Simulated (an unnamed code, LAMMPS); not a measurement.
# How settings change the result for liquid tetrahydrofuran at 320 K (91 atoms)

One fixed geometry of liquid tetrahydrofuran at 320 K (91 atoms) is solved on a ladder of settings. A setting counts as converged where the r.m.s. difference of forces stays under 1 % of the r.m.s. force.

Calculated with the unnamed code; Kohn-Sham DFT, PBE+D4, PAW (set soft_2), plane waves.

**1. The starting structure**

The cell holds 91 atoms: 28 C, 7 O and 56 H. Cell: a = 9.802 Å, b = 9.802 Å, c = 9.802 Å, α = 90.0°, β = 90.0°, γ = 90.0°. 7 tetrahydrofuran placed at random, at 0.89 g/cm³; overlaps pushed apart, then 10 ps at 470 K with MMFF94 bonds, angles, torsions, charges and radii (Halgren, J. Comput. Chem. 17, 490 (1996)) in harmonic and 12-6 forms. Snapshot after 20 ps at 320 K and fixed volume.

Limits known from the start: The network of contacts between molecules at the start is that of the classical potential that made the cell, and needn't be the one that DFT or experiment would give. The density was typed from a rule of thumb and may lie off the real one at this temperature. Sampling is at Γ alone, for a cell whose shortest periodic width is 10 Å.

**2. Making the structure**

A classical potential makes the cell.

This step: classical MD, MMFF94 bonds, angles, torsions, charges and radii (Halgren, J. Comput. Chem. 17, 490 (1996)) in harmonic and 12-6 forms (LAMMPS 22 Jul 2025 - Update 4).

in.lmp

```
# liquid tetrahydrofuran
units real
atom_style full
boundary p p p
bond_style harmonic
angle_style harmonic
dihedral_style opls
improper_style harmonic
special_bonds lj 0 0 0.5 coul 0 0 0.75
read_data data.lmp
neigh_modify delay 0 every 1 check yes one 4000
comm_modify cutoff 12.0
timestep 0.5
thermo_style custom step time temp pe press density
thermo_modify norm yes
# push overlapping molecules apart
pair_style soft 2.6
pair_coeff * * 0.0
variable a equal ramp(1,60)
fix ad all adapt 1 pair soft a * * v_a
velocity all create 470 445383 mom yes dist gaussian
fix lim all nve/limit 0.03
fix lan all langevin 470 470 50 445384 zero yes
thermo 1000
run 3000 post no
unfix ad
pair_style lj/cut/coul/long 8.8
pair_modify mix arithmetic tail yes
pair_coeff 1 1 0.0678 3.3680   # C
pair_coeff 2 2 0.0763 3.0430   # O
pair_coeff 3 3 0.0216 2.5400   # H
kspace_style pppm 1.0e-4
thermo 100
minimize 1e-5 1e-3 300 3000
# [... 15 lines left out ...]
compute msd all msd com yes
thermo 5000
fix md all nvt temp 320 320 100
run 20000 post no
print "== T320: mean square displacement over the hold $(c_msd[4]:%.2f) A^2"
unfix md
uncompute msd
write_dump all custom T320.dump id type xs ys zs modify sort id
```

On the command line:

```console
$ lmp -in in.lmp -log none -nocite
```

Numbers of over 12 decimals in the logs are rounded to 6 here.

Log:

```text
LAMMPS (22 Jul 2025 - Update 4)
Reading data file ...
  orthogonal box = (0 0 0) to (9.80193 9.80193 9.80193)
  91 atoms
  orthogonal box = (0 0 0) to (9.80193 9.80193 9.80193)
  91 bonds
  175 angles
  231 dihedrals
WARNING: Bond/angle/dihedral extent > half of periodic box length
   Step          Time           Temp          PotEng         Press         Density
         0   0              470            0.48948488    -89.548561      0.88999945
      1000   500            414.70613      1.939443       19726.048      0.88999945
      2000   1000           462.74671      1.8096778      26317.385      0.88999945
      3000   1500           449.58822      1.9154065      31706.8        0.88999945
WARNING: Bond/angle/dihedral extent > half of periodic box length
PPPM initialization ...
  G vector (1/distance) = 0.28587026
  grid = 5 5 5
  estimated relative force accuracy = 1.9138867e-05
WARNING: Bond/angle/dihedral extent > half of periodic box length
   Step          Time           Temp          PotEng         Press         Density
      3000   1500           449.58822      0.95721143     2382.7812      0.88999945
[... 17 lines left out ...]
WARNING: Bond/angle/dihedral extent > half of periodic box length
   Step          Time           Temp          PotEng         Press         Density
      2000   1000           401.98159      0.9442608      16980.484      0.88999945
[... 5 lines left out ...]
WARNING: Bond/angle/dihedral extent > half of periodic box length
WARNING: Bond/angle/dihedral extent > half of periodic box length
   Step          Time           Temp          PotEng         Press         Density
[... 4 lines left out ...]
WARNING: Bond/angle/dihedral extent > half of periodic box length
WARNING: Bond/angle/dihedral extent > half of periodic box length
   Step          Time           Temp          PotEng         Press         Density
[... 2 lines left out ...]
     25000   24000          313.60421      0.74982368     6146.0876      0.88999945
     30000   29000          369.8567       0.5222862      3763.1469      0.88999945
     35000   34000          274.58779      0.57542788    -3664.581       0.88999945
     37000   36000          291.77741      0.43084805     4920.4712      0.88999945
WARNING: Bond/angle/dihedral extent > half of periodic box length
== T320: mean square displacement over the hold 30.13 A^2
```

The input also reads data.lmp (atoms, bonds and types; not printed here).

**3. Plane-wave single point**

The first run fixes the reference, at a cutoff of 420 eV.

input.yaml

```yaml
crystal:
  lattice:
    - [9.80193, 0.0, 0.0]
    - [0.0, 9.80193, 0.0]
    - [0.0, 0.0, 9.80193]
  atoms:
    - { symbol: C, position: [0.8875, 0.78972, 0.35039] }
    - { symbol: C, position: [0.83231, 0.91762, 0.41488] }
    - { symbol: C, position: [0.93132, 0.94171, 0.53171] }
    - { symbol: O, position: [0.96182, 0.80763, 0.57613] }
    - { symbol: C, position: [0.9289, 0.71171, 0.47522] }
    - { symbol: H, position: [0.97756, 0.81507, 0.29515] }
    - { symbol: H, position: [0.82276, 0.73542, 0.27882] }
    - { symbol: H, position: [0.73187, 0.88596, 0.45724] }
    - { symbol: H, position: [0.82543, 0.00505, 0.34722] }
    - { symbol: H, position: [0.88963, 0.98915, 0.62203] }
    - { symbol: H, position: [0.03325, 0.98745, 0.50941] }
    - { symbol: H, position: [0.01147, 0.64235, 0.4526] }
    - { symbol: H, position: [0.83972, 0.65618, 0.49827] }
    - { symbol: C, position: [0.74012, 0.89156, 0.90477] }
    - { symbol: C, position: [0.59367, 0.88065, 0.93893] }
    - { symbol: C, position: [0.57032, 0.00977, 0.0195] }
    - { symbol: O, position: [0.70147, 0.04998, 0.07546] }
    - { symbol: C, position: [0.79288, 0.9524, 0.03479] }
    - { symbol: H, position: [0.75485, 0.97421, 0.83295] }
    - { symbol: H, position: [0.77453, 0.79638, 0.87347] }
    - { symbol: H, position: [0.57655, 0.79548, 0.01014] }
    - { symbol: H, position: [0.54091, 0.8685, 0.85031] }
    - { symbol: H, position: [0.49228, 0.98596, 0.10073] }
    - { symbol: H, position: [0.53341, 0.09428, 0.9544] }
    - { symbol: H, position: [0.89293, 0.99305, 0.01778] }
    - { symbol: H, position: [0.79535, 0.86691, 0.10119] }
    - { symbol: C, position: [0.6696, 0.42523, 0.89529] }
    - { symbol: C, position: [0.77122, 0.31922, 0.84605] }
    - { symbol: C, position: [0.75125, 0.294, 0.6981] }
    - { symbol: O, position: [0.69577, 0.41763, 0.64632] }
    - { symbol: C, position: [0.6701, 0.50376, 0.7605] }
    - { symbol: H, position: [0.70717, 0.48401, 0.98136] }
    - { symbol: H, position: [0.5702, 0.37765, 0.92224] }
    - { symbol: H, position: [0.76905, 0.22168, 0.90229] }
    - { symbol: H, position: [0.87496, 0.35641, 0.8635] }
    - { symbol: H, position: [0.68089, 0.20819, 0.68719] }
    - { symbol: H, position: [0.83334, 0.26196, 0.63387] }
    - { symbol: H, position: [0.75059, 0.57662, 0.76227] }
    - { symbol: H, position: [0.57886, 0.56295, 0.74577] }
    - { symbol: C, position: [0.21151, 0.73283, 0.85671] }
    - { symbol: C, position: [0.25608, 0.67934, 0.99385] }
    - { symbol: C, position: [0.16356, 0.75382, 0.08887] }
    - { symbol: O, position: [0.03539, 0.74773, 0.02348] }
    - { symbol: C, position: [0.06052, 0.74957, 0.87789] }
    - { symbol: H, position: [0.2343, 0.65663, 0.77931] }
    - { symbol: H, position: [0.26569, 0.81859, 0.83346] }
    - { symbol: H, position: [0.36294, 0.70473, 0.0103] }
    - { symbol: H, position: [0.25803, 0.56517, 0.99608] }
    - { symbol: H, position: [0.19995, 0.86164, 0.10136] }
    - { symbol: H, position: [0.16012, 0.69858, 0.19013] }
    - { symbol: H, position: [0.00545, 0.6607, 0.83185] }
    - { symbol: H, position: [0.02376, 0.85162, 0.83889] }
    - { symbol: C, position: [0.05447, 0.30045, 0.12306] }
    - { symbol: C, position: [0.13643, 0.17843, 0.16468] }
    - { symbol: C, position: [0.24343, 0.24936, 0.25204] }
    - { symbol: O, position: [0.17193, 0.35302, 0.3267] }
    - { symbol: C, position: [0.05444, 0.3808, 0.24914] }
    - { symbol: H, position: [0.95161, 0.28416, 0.08453] }
    - { symbol: H, position: [0.11399, 0.35432, 0.04959] }
    - { symbol: H, position: [0.17704, 0.11792, 0.07953] }
    - { symbol: H, position: [0.07438, 0.10095, 0.2227] }
    - { symbol: H, position: [0.32602, 0.294, 0.20306] }
    - { symbol: H, position: [0.28281, 0.17275, 0.32614] }
    - { symbol: H, position: [0.96905, 0.35831, 0.32101] }
    - { symbol: H, position: [0.05657, 0.49014, 0.22164] }
    - { symbol: C, position: [0.39374, 0.67742, 0.49005] }
    - { symbol: C, position: [0.52015, 0.64599, 0.40744] }
    - { symbol: C, position: [0.51092, 0.72591, 0.2765] }
    - { symbol: O, position: [0.3876, 0.80373, 0.2849] }
    - { symbol: C, position: [0.35655, 0.81503, 0.42819] }
    - { symbol: H, position: [0.42377, 0.69846, 0.59692] }
    - { symbol: H, position: [0.31098, 0.59327, 0.48079] }
    - { symbol: H, position: [0.52351, 0.5382, 0.39783] }
    - { symbol: H, position: [0.60802, 0.66218, 0.47034] }
    - { symbol: H, position: [0.49204, 0.67219, 0.18269] }
    - { symbol: H, position: [0.60759, 0.79292, 0.26611] }
    - { symbol: H, position: [0.41882, 0.89767, 0.4698] }
    - { symbol: H, position: [0.24802, 0.84616, 0.44989] }
    [... 7 atom lines left out ...]
    - { symbol: H, position: [0.42851, 0.28207, 0.55285] }
    - { symbol: H, position: [0.4515, 0.23268, 0.72463] }
    - { symbol: H, position: [0.25493, 0.42103, 0.59886] }
    - { symbol: H, position: [0.32655, 0.43269, 0.76152] }
    - { symbol: H, position: [0.22002, 0.13049, 0.84356] }
    - { symbol: H, position: [0.07398, 0.11658, 0.73559] }
kpoints:
  mp_grid: { grid: [1, 1, 1] }
hamiltonian:
  xc: pbe
  dispersion: d4
scf:
  occupations: { method: fixed }
output:
  forces: true
  stress: true
  populations: true
  dos:
    method: { smearing: { sigma: 0.08 } }
    de: 0.1
    projected: { site_lists: { C: [C], H: [H], O: [O] } }
  eigenvalues: true
  write_density: true
  write_potential: true
  volumetric_format: npy
```

On the command line:

```console
$ dft run input.yaml --threads 4 --pin off --max-ram 8192MiB --backend cpu --events-out ev --progress --plain --runs-dir out
```

Log:

```text
Engine: dft, aarch64-unknown-linux-gnu
Pseudopotentials: kind: paw
Pseudopotential: C, paw, valence charge 4, recommended cutoff 420 eV (normal), C.paw
Pseudopotential: O, paw, valence charge 6, recommended cutoff 420 eV (normal), O.paw
Pseudopotential: H, paw, valence charge 1, recommended cutoff 420 eV (normal), H.paw
Functional definition: PBE
  parameter kappa = 0.804
  parameter beta = 0.066725
  exchange = pbe_x(kappa = kappa, mu = beta*pi^2/3)
  correlation = pbe_c(beta = beta)
Crystal: 91 atoms, lattice volume = 941.748 Å³
Basis set: ecut = 420 eV, 18349 PW (Γ), exchange–correlation on 144×144×144 points (8 copies of the dense FFT grid, shifted against one another)
Bands: 196, of which v1, the nominal top of the filled ones, is band 105 counted from 1 (104 counted from 0)
Symmetry: 1 space group operations
Space group: P1 (ITA 1), of the structure as read, at distance tolerance 9.8e-5 Å
k-points: 1
Non-local potential: C, projectors of the file, l = 0: 2, l = 1: 2, l = 2: 1
Non-local potential: O, projectors of the file, l = 0: 2, l = 1: 2, l = 2: 1
Non-local potential: H, projectors of the file, l = 0: 2, l = 1: 1
PAW form: soft (Blöchl's): semilocal exchange-correlation on the pseudo side does not see the compensation charge
PAW one-centre angular grid: C, 110 points (default); XC on 64 Gauss nodes
PAW one-centre angular grid: O, 110 points (default); XC on 64 Gauss nodes
PAW one-centre angular grid: H, 110 points (default); XC on 64 Gauss nodes
Initial density: superposition of atomic densities (neutral atoms: chi_scale 0, normalization atom), corrected by the library's trained network
Initial wavefunctions: pseudopotential atomic-orbital guess
Functional: x = pbe(κ = 0.804, μ = 0.219515), c = pbe(β = 0.066725)
SCF iter   1: F=—  HF=-11892.011396 eV  |F-HF|=—  |Δ(HF+E_count)|=         —  Δρ=6.44e-3  dr2=5.72e-1  ethr=1.77e-3  ⟨swp⟩=5.0  Hψ=678  notcnv=0  defer=88
preconditioner: auto → Resta (q_TF=auto, 2.125 Å⁻¹)  ε∞=2.3  [insulator: Δε(μ)=4.600 eV  Ē_g=15.070 eV  n_scr=146 (ndim 8)  ℏωp=16.9 eV  f_vac=0.262  ε∞_Penn≈2.3]
SCF iter   2: F=—  HF=-11891.899195 eV  |F-HF|=—  |Δ(HF+E_count)|=   1.12e-1  Δρ=3.65e-3  dr2=1.05e-1  ethr=2.73e-4  ⟨swp⟩=2.0  Hψ=245  notcnv=0  defer=89
SCF iter   3: F=—  HF=-11891.898007 eV  |F-HF|=—  |Δ(HF+E_count)|=   1.19e-3  Δρ=1.41e-3  dr2=2.89e-2  ethr=4.98e-5  ⟨swp⟩=3.0  Hψ=217  notcnv=0  defer=89
SCF iter   4: F=—  HF=-11891.901702 eV  |F-HF|=—  |Δ(HF+E_count)|=   3.70e-3  Δρ=4.42e-4  dr2=2.48e-3  ethr=1.37e-5  ⟨swp⟩=3.0  Hψ=181  notcnv=0  defer=89
SCF iter   5: F=—  HF=-11891.902072 eV  |F-HF|=—  |Δ(HF+E_count)|=   3.70e-4  Δρ=1.67e-4  dr2=3.22e-4  ethr=1.18e-6  ⟨swp⟩=2.0  Hψ=214  notcnv=0  defer=89
SCF iter   6: F=—  HF=-11891.902065 eV  |F-HF|=—  |Δ(HF+E_count)|=   6.92e-6  Δρ=8.59e-5  dr2=6.20e-5  ethr=1.53e-7  ⟨swp⟩=2.0  Hψ=217  notcnv=0  defer=89
SCF iter   7: F=—  HF=-11891.902891 eV  |F-HF|=—  |Δ(HF+E_count)|=   8.26e-4  Δρ=2.98e-5  dr2=8.01e-6  ethr=2.95e-8  ⟨swp⟩=2.0  Hψ=303  notcnv=0  defer=89
SCF iter   8: F=—  HF=-11891.902886 eV  |F-HF|=—  |Δ(HF+E_count)|=   5.04e-6  Δρ=7.72e-6  dr2=7.67e-7  ethr=3.82e-9  ⟨swp⟩=2.0  Hψ=217  notcnv=0  defer=89
SCF iter   9: F=-11891.902885 eV  HF=-11891.902885 eV  |F-HF|=8.72e-8  |Δ(HF+E_count)|=   7.26e-7  Δρ=2.33e-6  dr2=8.08e-8  ethr=4.76e-11  ⟨swp⟩=19.0  Hψ=1992  notcnv=0
SCF 1 converged in 9 iterations: F = -11891.902885 eV  dr2 = 8.08e-8
  greatest PAW one-centre occupation: 0.863 electrons in one spin orbital (limit 2), on the O atom at site 68 (counted from 0), in its partial waves of l = 0
WARN: The input density's exchange-correlation potential varies sharply where the density is thin. Do not read a vacuum level from v_tot or v_xc, or from such a field of the output density. On a cell that repeats whose density bears no net charge and no dipole along the vacuum's axis use v_es (v_loc + v_h of the components); [...]
SCF converged after 9 iterations
Free energy (F): -11891.902885 eV
Harris-Foulkes:  -11891.902885 eV  (|F-HF|=8.72e-8)
Internal energy: -11891.902885 eV  (E = F + TS)
E sigma→0 (E₀):  -11891.902885 eV
Fermi energy:    -0.999238 eV
--- Per-component energies (eV) ---
  E_band       = -1671.897772
  E_kinetic    = 4605.262866
  E_local      = -16016.743232  (includes V_loc(G=0)·N_el)
  E_nonlocal   = 1194.754037
  E_hartree    = 6010.666727
  E_xc         = -2379.435946
  E_vxc        = -2991.628663  (∫ρ·V_xc dr)
  E_paw        = -3923.907188  (= ΣΔE_a)
  E_vpaw       = -484.815790  (= ΣTr[D̂ρ^β])
  E_aug_tail   = -0.061345  (compensation charges beyond the density's cutoff)
  E_ewald      = -1378.729369
  E_disp       = -3.709436  (pairwise vdW)
  E_smearing   = -0.000000  (= −TS)
  E_closure    = 0.000000  (closes the sum)
  Σ components = -11891.902885   (vs F -11891.902885, Δ=0.00e0)
--- Forces (eV/Å), atoms counted from 1 ---
  atom   1  C      0.79395361     0.56172155    -0.30221396
  atom   2  C     -0.59848099     0.37897191     0.18618005
  atom   3  C      0.53697588    -0.60485959     0.00175878
  atom   4  O      0.66451070    -0.98826875     1.13839540
  atom   5  C      0.02062208    -0.01052667    -1.03446984
  atom   6  H      0.94745230     0.33692581    -0.83848196
  atom   7  H     -0.40865597    -0.16264494     0.04556789
  atom   8  H      0.09036855     0.75645132     0.00301876
  atom   9  H     -0.37594233     0.19680848    -0.27301213
  atom  10  H     -0.40299742     0.75944308     0.22180690
  atom  11  H     -0.65356818     0.43002031    -0.50400486
  atom  12  H      0.61035741    -0.43067234     0.22286237
  atom  13  H     -1.14640176    -1.27914590     1.18909260
  atom  14  C     -0.22456348     1.82354624     0.24554031
[...]
atom  90  H      0.49266386    -0.82390512     1.51305962
  atom  91  H      0.74123250     0.01849739     0.03729920
  max |Σ_I F_I| component: 1.60e-4 eV/Å
--- Stress (GPa, compression-positive) ---
        4.060763      -1.733523       0.710781
       -1.733523       3.066997      -0.158436
        0.710781      -0.158437       3.647559
  P = ⅓ Tr σ = 3.5918 GPa (35.918 kbar)
--- Band table (eV) ---
  k-point 0: bands = ["-21.7866", "-21.6014", "-21.5419", "-21.5007", [... 180 levels ...], "10.4711", "10.5610", "10.5913", "10.6983", "10.7678", "10.8300", "10.9185", "10.9468", "11.0069", "11.1119", "11.1790", "11.2277"]
--- Löwdin populations: 91 sites ---
  site symbol       q [e]
     0      C      4.2893
     1      C      4.2837
     2      C      4.0465
[...]
90      H      0.8272
  spilling = 0.013343 (of n_electrons = 210.000000)
```

The job ended after 7.9 s (4 threads of Arm Neoverse V2, shared host; peak memory 0.92 GiB).

Reading the cycles: dr2 is the Hartree energy of the density residual (eV), the measure of convergence; HF is the Harris–Foulkes estimate of the energy, which meets the free energy F at convergence.

The program notes that the exchange-correlation potential is rough where the density is thin.

The run gave:

| Property | Result |
| --- | --- |
| free energy | -11891.9029 eV |
| free energy per atom | -130.6803 eV/atom |
| SCF cycles | 9 |
| pressure | 3.592 GPa |
| r.m.s. force component | 0.8439 eV/Å |
| longest force | 3.455 eV/Å |
| Fermi energy | -0.9992 eV |
| gap (highest filled to lowest empty level) | 4.293 eV |
| spilling of the projection | 0.01334 |

The r.m.s. force component of 0.84 eV/Å and the pressure of 3.6 GPa set the scale for the differences below.

**4. Cutoff 500 eV**

The basis is enlarged, to see how much basis error the reference still holds. It goes from 420 to 500 eV.

input.yaml, the sections that differ from step 3:

```yaml
output:
  forces: true
  stress: true
  populations: intrinsic
  dos:
    method: { smearing: { sigma: 0.15 } }
    de: 0.1
    projected: { site_lists: { C: [C], H: [H], O: [O] } }
  eigenvalues: true
basis:
  ecutwfc: "500 eV"
# crystal, kpoints, hamiltonian, scf: as in step 3
```

Log:

```text
[...]
Crystal: 91 atoms, lattice volume = 941.748 Å³
Basis set: ecut = 500 eV, 23847 PW (Γ), exchange–correlation on 144×144×144 points (8 copies of the dense FFT grid, shifted against one another)
Bands: 196, of which v1, the nominal top of the filled ones, is band 105 counted from 1 (104 counted from 0)
Symmetry: 1 space group operations
[...]
k-points: 1
[...]
SCF iter   1: F=—  HF=-11892.253930 eV  |F-HF|=—  |Δ(HF+E_count)|=         —  Δρ=6.55e-3  dr2=5.77e-1  ethr=1.77e-3  ⟨swp⟩=5.0  Hψ=678  notcnv=0  defer=88
[...]
SCF iter   8: F=—  HF=-11892.145497 eV  |F-HF|=—  |Δ(HF+E_count)|=   4.35e-6  Δρ=7.18e-6  dr2=7.00e-7  ethr=3.70e-9  ⟨swp⟩=2.0  Hψ=216  notcnv=0  defer=89
SCF iter   9: F=-11892.145496 eV  HF=-11892.145496 eV  |F-HF|=8.42e-8  |Δ(HF+E_count)|=   6.54e-7  Δρ=2.19e-6  dr2=7.47e-8  ethr=4.76e-11  ⟨swp⟩=15.0  Hψ=1564  notcnv=0
SCF 1 converged in 9 iterations: F = -11892.145496 eV  dr2 = 7.47e-8
[...]
SCF converged after 9 iterations
Free energy (F): -11892.145496 eV
[...]
Internal energy: -11892.145496 eV  (E = F + TS)
E sigma→0 (E₀):  -11892.145496 eV
Fermi energy:    -0.999967 eV
[...]
Σ components = -11892.145496   (vs F -11892.145496, Δ=0.00e0)
--- Forces (eV/Å), atoms counted from 1 ---
  atom   1  C      0.79538168     0.55818117    -0.31622244
  atom   2  C     -0.60885594     0.38633897     0.18235859
  atom   3  C      0.54294422    -0.59672215     0.01059825
  atom   4  O      0.66494949    -0.98819998     1.14005287
[...]
atom  91  H      0.74811655     0.02143381     0.03848115
  max |Σ_I F_I| component: 1.47e-4 eV/Å
--- Stress (GPa, compression-positive) ---
        4.050059      -1.743973       0.711255
       -1.743973       3.055793      -0.153307
        0.711255      -0.153308       3.641647
  P = ⅓ Tr σ = 3.5825 GPa (35.825 kbar)
--- Band table (eV) ---
[...]
--- intrinsic populations: 91 sites ---
  site symbol       q [e]
     0      C      4.3419
     1      C      4.3402
     2      C      4.1053
[...]
90      H      0.8423
  spilling = -0.000000 (of n_electrons = 210.000000)
```

Run time: 8.2 s. Hardware: 4 threads; peak memory 1 GiB; 31 s of CPU time.

Forces differ from the reference by 5.5 meV/Å r.m.s., 0.65 % of their size, within a tolerance of 1 %; the energy by -2.7 meV/atom.

(Part 1 of 3 ends here.)

[Logs are printed without paths, hosts, clocks, repeated set-up lines and the standing remarks that a program may print on its own settings, such as how far it seeks lower states.]

[Hosts, paths, dates, database ids (printed as entryN), source tags and the programs' standing remarks are cut or masked in the printed files.]

[The MMFF94 radii named for the starting cell were scaled by 0.96; in molecules described by MMFF94, hydrogen bound to N, O or S took a small fixed 12-6 site in their place.]
